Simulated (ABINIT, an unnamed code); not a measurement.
# TePb (Fm-3m): elastic constants by linear response

How stiff is TePb (Fm-3m), and how do its ions respond?

Method: DFT LDA, scalar-relativistic, plane waves, PseudoDojo norm-conserving pseudopotentials, in ABINIT 10.8.3.

**What experiment says.**

For PbTe, rocksalt (melt-grown single-crystal fragment, about 42 um across, 125 K), “Correlated local dipoles in PbTe” (2017, arxiv:1709.02863) gives, by single-crystal x-ray diffraction: lattice constant a (cubic lattice constant a at 125 K) 6.4397 ± 0.0001 Å.

“Lattice Properties of PbX (X = S, Se, Te): Experimental Studies and ab initio Calculations Including Spin-Orbit Effects” (2008, arxiv:0808.3152) quotes from earlier work for PbTe, rock salt (bulk crystal, 300 K): infrared mode (TO at Gamma) 32 cm⁻¹ [soft, strongly temperature-dependent mode (18 cm-1 at 5 K); room-temperature value not …].

## Step 1: The structure

Symmetry: Fm-3m, No. 225, cubic system. Conventional cell: a = 6.462 Å, b = 6.462 Å, c = 6.462 Å, α = 90.00°, β = 90.00°, γ = 90.00°. Nearest to Te lie 6 Pb at 3.23 Å. Pb has 6 Te at 3.23 Å nearest. Farther neighbours and most contacts between anions are not listed.

## Step 2: A first look

A first run with smearing and empty bands tells whether the crystal has a gap, which decides between fixed occupations and smearing later on.

File probe.abi:

```
# ground state
tolvrs 1.0d-08
prtden 1
prtwf 1

# basis, mesh and filling
ecut 42.0
ecutsm 3.0
ngkpt 6 6 6
nshiftk 1
shiftk 0.0 0.0 0.0
istwfk *1
occopt 7
tsmear 0.005
nband 23
nstep 100
diemac 9.0
prtebands 0
prtgsr 0
useylm 1

# cell and atoms
acell 3*1.0 Angstrom
rprim 
    0.0 3.231 3.231
    3.231 0.0 3.231
    3.231 3.231 0.0
ntypat 2
znucl 52 82
natom 2
typat 1 2
xred 
    0.5 0.5 0.5
    0.0 0.0 0.0
pp_dirpath "./pseudo"
pseudos "Te.upf, Pb.upf"
```

Started as:

```console
OMP_NUM_THREADS=1 mpirun -n 4 abinit probe.abi > probe.log
```

Numbers of over 12 decimals in the logs are rounded to 6 here.

probe.abo, the main output file:

```text
[banners, grids, parts of the stress and lines that vanish by symmetry left out]
- input  file    -> probe.abi
- output file    -> probe.abo
- root for input  files -> probei
[...]
Symmetries : space group Fm -3 m (#225); Bravais cF (face-center cubic)
[...]
mpw =        5961          nfft =      157464          nkpt =          16
[...]
== DATASET  1 ==================================================================
[...]
cutoff_energies: {ecut:  42.0, pawecutdg:  -1.0, }
[...]
ETOT  1  -174.81683430444    -1.748E+02 1.353E-01 1.124E+02
 ETOT  2  -174.91724647956    -1.004E-01 4.818E-03 2.883E+01
 ETOT  3  -174.91952119281    -2.275E-03 2.618E-03 2.783E-01
 ETOT  4  -174.91954448143    -2.329E-05 8.963E-04 9.398E-03
 ETOT  5  -174.91954563462    -1.153E-06 1.376E-03 1.386E-03
 ETOT  6  -174.91954576907    -1.344E-07 3.511E-04 4.355E-05
 ETOT  7  -174.91954577347    -4.394E-09 5.031E-04 3.243E-06
 ETOT  8  -174.91954577389    -4.230E-10 1.563E-04 3.747E-09
 At SCF step    8       vres2   =  3.75E-09 < tolvrs=  1.00E-08 =>converged.
[...]
sigma(1 1)=  5.73581785E-05  sigma(3 2)=  0.00000000E+00
  sigma(2 2)=  5.73581785E-05  sigma(3 1)=  0.00000000E+00
  sigma(3 3)=  5.73581785E-05  sigma(2 1)=  0.00000000E+00
[...]
convergence: {deltae: -4.230E-10, res2:  3.747E-09, residm:  1.563E-04, diffor: null, }
etotal    :  -1.74919546E+02
[...]
sigma(1 1)=  5.73581785E-05  sigma(3 2)=  0.00000000E+00
  sigma(2 2)=  5.73581785E-05  sigma(3 1)=  0.00000000E+00
  sigma(3 3)=  5.73581785E-05  sigma(2 1)=  0.00000000E+00
[...]
- sigma(1 1)=  1.68753587E+00  sigma(3 2)=  0.00000000E+00
- sigma(2 2)=  1.68753587E+00  sigma(3 1)=  0.00000000E+00
- sigma(3 3)=  1.68753587E+00  sigma(2 1)=  0.00000000E+00
[...]
fcart     -0.0000000000E+00 -0.0000000000E+00 -0.0000000000E+00
           strten      5.7358178523E-05  5.7358178523E-05  5.7358178523E-05
================================================================================

[key lines of the parts left out:]
pressure_GPa:  -1.6875E+00
```

The job ended after 17 s (4 MPI ranks of Arm Neoverse V2, shared host).

This step gave:

| Item | Value |
| --- | --- |
| volume per atom | 33.73 Å³ |
| pressure | -1.688 GPa |
| gap on the k-mesh | 0.6555 eV |

A gap of 0.66 eV opens on this mesh, so the crystal is taken as an insulator.

## Step 3: Relaxing the cell and atoms

The harmonic expansion needs vanishing forces, and a free crystal bears no stress, so cell and atoms are brought to rest. Stress is more sensitive to the basis than forces are: the last 3 Ha under the cutoff are smoothed with ecutsm.

File relax.abi:

```
# relaxation
ionmov 2
optcell 2
dilatmx 1.08
ntime 40
tolmxf 1.0d-05
tolvrs 1.0d-14
prtwf 0
prtden 0
chksymtnons 0

# basis, mesh and filling
ecut 42.0
ecutsm 3.0
ngkpt 6 6 6
nshiftk 1
shiftk 0.0 0.0 0.0
istwfk *1
occopt 1
nband 15
nstep 100
diemac 9.0
prtebands 0
prtgsr 0
useylm 1

# cell and atoms
acell 3*1.0 Angstrom
rprim 
    0.0 3.231 3.231
    3.231 0.0 3.231
    3.231 3.231 0.0
ntypat 2
znucl 52 82
natom 2
typat 1 2
xred 
    0.5 0.5 0.5
    0.0 0.0 0.0
pp_dirpath "./pseudo"
pseudos "Te.upf, Pb.upf"
```

Started as:

```console
OMP_NUM_THREADS=1 mpirun -n 4 abinit relax.abi > relax.log
```

relax.abo, the main output file:

```text
[banners, grids, parts of the stress and lines that vanish by symmetry left out]
- input  file    -> relax.abi
- output file    -> relax.abo
- root for input  files -> relaxi
[...]
Symmetries : space group Fm -3 m (#225); Bravais cF (face-center cubic)
[...]
mpw =        7495          nfft =      216000          nkpt =          16
[...]
== DATASET  1 ==================================================================
[...]
cutoff_energies: {ecut:  42.0, pawecutdg:  -1.0, }
[...]
ETOT  1  -173.57128816605    -1.736E+02 8.062E-01 8.421E+02
 ETOT  2  -174.84673574228    -1.275E+00 1.356E-02 1.007E+03
 ETOT  3  -174.90474022496    -5.800E-02 3.160E-02 7.934E+01
 ETOT  4  -174.91509353080    -1.035E-02 1.268E-03 6.502E+01
 ETOT  5  -174.91681218285    -1.719E-03 8.072E-05 4.271E+01
[...]
At SCF step   20       vres2   =  1.20E-15 < tolvrs=  1.00E-14 =>converged.
[...]
sigma(1 1)=  5.73653811E-05  sigma(3 2)=  0.00000000E+00
  sigma(2 2)=  5.73653811E-05  sigma(3 1)=  0.00000000E+00
  sigma(3 3)=  5.73653811E-05  sigma(2 1)=  0.00000000E+00
[...]
convergence: {deltae:  2.615E-12, res2:  1.201E-15, residm:  3.293E-15, diffor: null, }
etotal    :  -1.74919546E+02
[...]
ETOT  1  -174.91899949201    -1.749E+02 7.496E-07 1.300E+01
[...]
At SCF step   12       vres2   =  1.05E-15 < tolvrs=  1.00E-14 =>converged.
[...]
sigma(1 1)=  5.00312750E-05  sigma(3 2)=  0.00000000E+00
  sigma(2 2)=  5.00312750E-05  sigma(3 1)=  0.00000000E+00
  sigma(3 3)=  5.00312750E-05  sigma(2 1)=  0.00000000E+00
[...]
convergence: {deltae:  1.978E-11, res2:  1.051E-15, residm:  4.042E-17, diffor: null, }
etotal    :  -1.74919672E+02
[...]
ETOT  1  -174.89275945408    -1.749E+02 1.179E-04 5.399E+02
[...]
At SCF step   13       vres2   =  2.60E-15 < tolvrs=  1.00E-14 =>converged.
[...]
sigma(1 1)= -3.12326646E-06  sigma(3 2)=  0.00000000E+00
  sigma(2 2)= -3.12326646E-06  sigma(3 1)=  0.00000000E+00
  sigma(3 3)= -3.12326646E-06  sigma(2 1)=  0.00000000E+00
[...]
convergence: {deltae: -3.183E-12, res2:  2.601E-15, residm:  3.069E-16, diffor: null, }
etotal    :  -1.74920041E+02
[...]
ETOT  1  -174.91995108738    -1.749E+02 4.712E-09 1.805E+00
[...]
At SCF step   11       vres2   =  7.03E-15 < tolvrs=  1.00E-14 =>converged.
[...]
sigma(1 1)=  1.50049474E-07  sigma(3 2)=  0.00000000E+00
  sigma(2 2)=  1.50049474E-07  sigma(3 1)=  0.00000000E+00
  sigma(3 3)=  1.50049474E-07  sigma(2 1)=  0.00000000E+00
[...]
convergence: {deltae: -2.200E-11, res2:  7.032E-15, residm:  1.423E-16, diffor: null, }
etotal    :  -1.74920042E+02
[...]
ETOT  1  -174.92004198963    -1.749E+02 7.136E-11 3.800E-03
[...]
ETOT  8  -174.92004218147     7.873E-12 3.034E-16 6.735E-14
 ETOT  9  -174.92004218147    -3.126E-12 3.977E-17 2.237E-16
 At SCF step    9       vres2   =  2.24E-16 < tolvrs=  1.00E-14 =>converged.
[...]
sigma(1 1)=  4.08863039E-10  sigma(3 2)=  0.00000000E+00
  sigma(2 2)=  4.08863042E-10  sigma(3 1)=  0.00000000E+00
  sigma(3 3)=  4.08863055E-10  sigma(2 1)=  0.00000000E+00
[...]
convergence: {deltae: -3.126E-12, res2:  2.237E-16, residm:  3.977E-17, diffor: null, }
etotal    :  -1.74920042E+02
[...]
At Broyd/MD step   5, gradients are converged :
[...]
sigma(1 1)=  4.08863039E-10  sigma(3 2)=  0.00000000E+00
  sigma(2 2)=  4.08863042E-10  sigma(3 1)=  0.00000000E+00
  sigma(3 3)=  4.08863055E-10  sigma(2 1)=  0.00000000E+00
[...]
- sigma(1 1)=  1.20291659E-05  sigma(3 2)=  0.00000000E+00
- sigma(2 2)=  1.20291660E-05  sigma(3 1)=  0.00000000E+00
- sigma(3 3)=  1.20291664E-05  sigma(2 1)=  0.00000000E+00
[...]
fcart     -0.0000000000E+00 -0.0000000000E+00 -0.0000000000E+00
           strten      4.0886303891E-10  4.0886304238E-10  4.0886305452E-10
================================================================================

[key lines of the parts left out:]
pressure_GPa:  -1.2029E-05
Total energy (etotal) [Ha]= -1.74920042181471E+02
```

Elapsed: 97 s, on 4 MPI ranks.

Relaxation path:

```
step  energy less that of the first step (eV)  largest force (eV/Å)  volume (Å³)
   1                                   0.0000                0.0000        67.46
   2                                  -0.0034                0.0000        67.11
   3                                  -0.0135                0.0000        64.86
   4                                  -0.0135                0.0000        64.99
   5                                  -0.0135                0.0000        64.98
```

```
conventional cell, symmetrised  before  after  change
                         a (Å)   6.462  6.382  -1.2 %
                         b (Å)   6.462  6.382  -1.2 %
                         c (Å)   6.462  6.382  -1.2 %
              volume (Å³/atom)   33.73  32.49  -3.7 %
```

The relaxed structure:

```
Te Pb
1.0
     0.00000    3.19096    3.19096
     3.19096    0.00000    3.19096
     3.19096    3.19096    0.00000
Te Pb
1 1
Direct
  0.50000 0.50000 0.50000
  0.00000 0.00000 0.00000
```

Read from the output:

- volume per atom: 32.49 Å³
- pressure: -1.20e-5 GPa

The volume changes by -3.7 % in this run and stands -3.7 % from the first cell.

## Step 4: Ground state

The response is built on these wavefunctions, so the potential is converged far more tightly than an energy would need. The mesh is shifted off Γ, since shifted meshes converge sums over the zone faster. ecutsm smooths the kinetic energy at the cutoff, which the strain response needs since the basis changes with the cell.

File gs.abi:

```
# ground state
tolvrs 1.0d-16
prtden 1
prtwf 1

# basis, mesh and filling
ecut 42.0
ecutsm 3.0
ngkpt 4 4 4
nshiftk 4
shiftk 
    0.5 0.5 0.5
    0.5 0.0 0.0
    0.0 0.5 0.0
    0.0 0.0 0.5
istwfk *1
occopt 1
nband 15
nstep 100
diemac 9.0
prtebands 0
prtgsr 0
useylm 1

# cell and atoms
acell 3*1.0 Angstrom
rprim 
    0.0 3.190964088 3.190964088
    3.190964088 0.0 3.190964088
    3.190964088 3.190964088 0.0
ntypat 2
znucl 52 82
natom 2
typat 1 2
xred 
    0.5 0.5 0.5
    0.0 0.0 0.0
pp_dirpath "./pseudo"
pseudos "Te.upf, Pb.upf"
```

Started as:

```console
OMP_NUM_THREADS=1 mpirun -n 4 abinit gs.abi > gs.log
```

gs.abo, the main output file:

```text
[banners, grids, parts of the stress and lines that vanish by symmetry left out]
- input  file    -> gs.abi
- output file    -> gs.abo
- root for input  files -> gsi
[...]
Symmetries : space group Fm -3 m (#225); Bravais cF (face-center cubic)
[...]
mpw =        5724          nfft =      125000          nkpt =          10
[...]
== DATASET  1 ==================================================================
[...]
cutoff_energies: {ecut:  42.0, pawecutdg:  -1.0, }
[...]
ETOT  1  -173.31989366893    -1.733E+02 6.064E-01 3.144E+02
 ETOT  2  -174.88597487552    -1.566E+00 2.899E-02 2.722E+02
 ETOT  3  -174.91590695567    -2.993E-02 3.431E-04 3.788E+01
 ETOT  4  -174.91990556398    -3.999E-03 8.145E-05 3.359E+00
 ETOT  5  -174.92021014128    -3.046E-04 2.875E-06 3.502E-01
[...]
ETOT 16  -174.92025220992    -8.896E-12 4.651E-17 5.954E-16
 ETOT 17  -174.92025220991     9.294E-12 3.173E-18 1.230E-17
 At SCF step   17       vres2   =  1.23E-17 < tolvrs=  1.00E-16 =>converged.
[...]
sigma(1 1)= -8.83721102E-07  sigma(3 2)=  0.00000000E+00
  sigma(2 2)= -8.83721102E-07  sigma(3 1)=  0.00000000E+00
  sigma(3 3)= -8.83721102E-07  sigma(2 1)=  0.00000000E+00
[...]
convergence: {deltae:  9.294E-12, res2:  1.230E-17, residm:  3.173E-18, diffor: null, }
etotal    :  -1.74920252E+02
[...]
sigma(1 1)= -8.83721102E-07  sigma(3 2)=  0.00000000E+00
  sigma(2 2)= -8.83721102E-07  sigma(3 1)=  0.00000000E+00
  sigma(3 3)= -8.83721102E-07  sigma(2 1)=  0.00000000E+00
[...]
- sigma(1 1)= -2.59999725E-02  sigma(3 2)=  0.00000000E+00
- sigma(2 2)= -2.59999725E-02  sigma(3 1)=  0.00000000E+00
- sigma(3 3)= -2.59999725E-02  sigma(2 1)=  0.00000000E+00
[...]
fcart     -0.0000000000E+00 -0.0000000000E+00 -0.0000000000E+00
           strten     -8.8372110229E-07 -8.8372110229E-07 -8.8372110230E-07
================================================================================

[key lines of the parts left out:]
pressure_GPa:   2.6000E-02
```

Run time: 14 s. Hardware: 4 MPI ranks; 58 s of CPU time.

Read from the output:

```yaml
pressure: 0.02600 GPa
```

The cell stands at 0.026 GPa, close enough for phonons.

## Step 5: Empty bands

Empty bands on the ground state's density check that the gap assumed so far is there in this cell.

File gap.abi:

```
# empty bands on the ground state's density
iscf -2
getden_filepath "gso_DEN"
tolwfr 1.0d-12
nbdbuf 2
prtwf 0

# basis, mesh and filling
ecut 42.0
ecutsm 3.0
ngkpt 6 6 6
nshiftk 1
shiftk 0.0 0.0 0.0
istwfk *1
occopt 1
nband 19
nstep 100
diemac 9.0
prtebands 0
prtgsr 0
useylm 1

# cell and atoms
acell 3*1.0 Angstrom
rprim 
    0.0 3.190964088 3.190964088
    3.190964088 0.0 3.190964088
    3.190964088 3.190964088 0.0
ntypat 2
znucl 52 82
natom 2
typat 1 2
xred 
    0.5 0.5 0.5
    0.0 0.0 0.0
pp_dirpath "./pseudo"
pseudos "Te.upf, Pb.upf"
```

Started as:

```console
OMP_NUM_THREADS=1 mpirun -n 4 abinit gap.abi > gap.log
```

gap.abo, the main output file:

```text
[banners, grids, parts of the stress and lines that vanish by symmetry left out]
- input  file    -> gap.abi
- output file    -> gap.abo
- root for input  files -> gapi
[...]
Symmetries : space group Fm -3 m (#225); Bravais cF (face-center cubic)
[...]
mpw =        5769          nfft =      125000          nkpt =          16
[...]
== DATASET  1 ==================================================================
[...]
cutoff_energies: {ecut:  42.0, pawecutdg:  -1.0, }
[...]
-outvars: echo values of variables after computation
            acell      1.8897261259E+00  1.8897261259E+00  1.8897261259E+00 Bohr
================================================================================
```

It took 8.8 s on 4 MPI ranks; 35 s of CPU time.

Numbers from this step:

- gap on the k-mesh: 0.5766 eV

In this cell the gap on the mesh is 0.58 eV, direct, so fixed occupations hold.

(Continued in part 2 of 3.)

[Host names and launcher messages were left out of these logs when they were recorded.]

[Logs are printed without paths, hosts, clocks, repeated set-up lines and the standing remarks that a program may print on its own settings, such as how far it seeks lower states.]

[Hosts, paths, dates, database ids (printed as entryN), source tags and the programs' standing remarks are cut or masked in the printed files.]
